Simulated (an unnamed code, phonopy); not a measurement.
### Quasi-harmonic thermodynamics of CaS (Oldhamite, Fm-3m)

The structure is cubic, space group Fm-3m (No. 225). Conventional cell: a = 5.787 Å, b = 5.787 Å, c = 5.787 Å, α = 90.00°, β = 90.00°, γ = 90.00°. Nearest to Ca lie 6 S at 2.89 Å. Nearest to S lie 6 Ca at 2.89 Å. Farther neighbours and most contacts between anions are not listed.

```yaml
method: DFT RPBE, scalar-relativistic, plane waves, PAW
program: the unnamed code and phonopy 4.10.0
settings_of_one_run: cutoff 487.2 eV, 8×8×8 k-mesh, fixed occupations, highest temperature 800 K, 4×4×4 q-mesh
cost: 6 runs, 18 min in all on 2 threads of Arm Neoverse V2, shared host (the runs of this entry)
notes: The database entry behind the starting cell differs from later determinations by our own check (0.1 to 0.3 % short, probably kX units). The program’s warnings: thermal expansion settings.
settings_of_these_figures: RPBE, 487.2 eV, k 8×8×8, q 4×4×4
volume_expansion_coefficient_at_298_k: 53.42 1e-6/K
c_p_at_298_k: 23.97 J/mol-atom/K
entropy_at_298_k: 30.65 J/mol-atom/K
isothermal_bulk_modulus_at_298_k: 47.42 GPa
grueneisen_parameter_at_298_k: 1.609
volume_at_298_k: 24.65 Å³/atom
principal_linear_expansion_coefficients_at_298_k: 17.81, 17.81, 17.81 1e-6/K
```

Near room temperature CaS (Oldhamite) expands by 53.4 × 10⁻⁶/K in volume by RPBE, with C_P = 24.0 J/(mol K) per mole of atoms and B_T = 47.4 GPa. C_P at room temperature is 96 % of the classical 3R an atom; C_V is 94 %, and the rest is expansion work.

[Logs are printed without paths, hosts, clocks, repeated set-up lines and the standing remarks that a program may print on its own settings, such as how far it seeks lower states.]

[Hosts, paths, dates, database ids (printed as entryN), source tags and the programs' standing remarks are cut or masked in the printed files.]

[A step with changed settings may run another functional than the one named; its input shows which.]
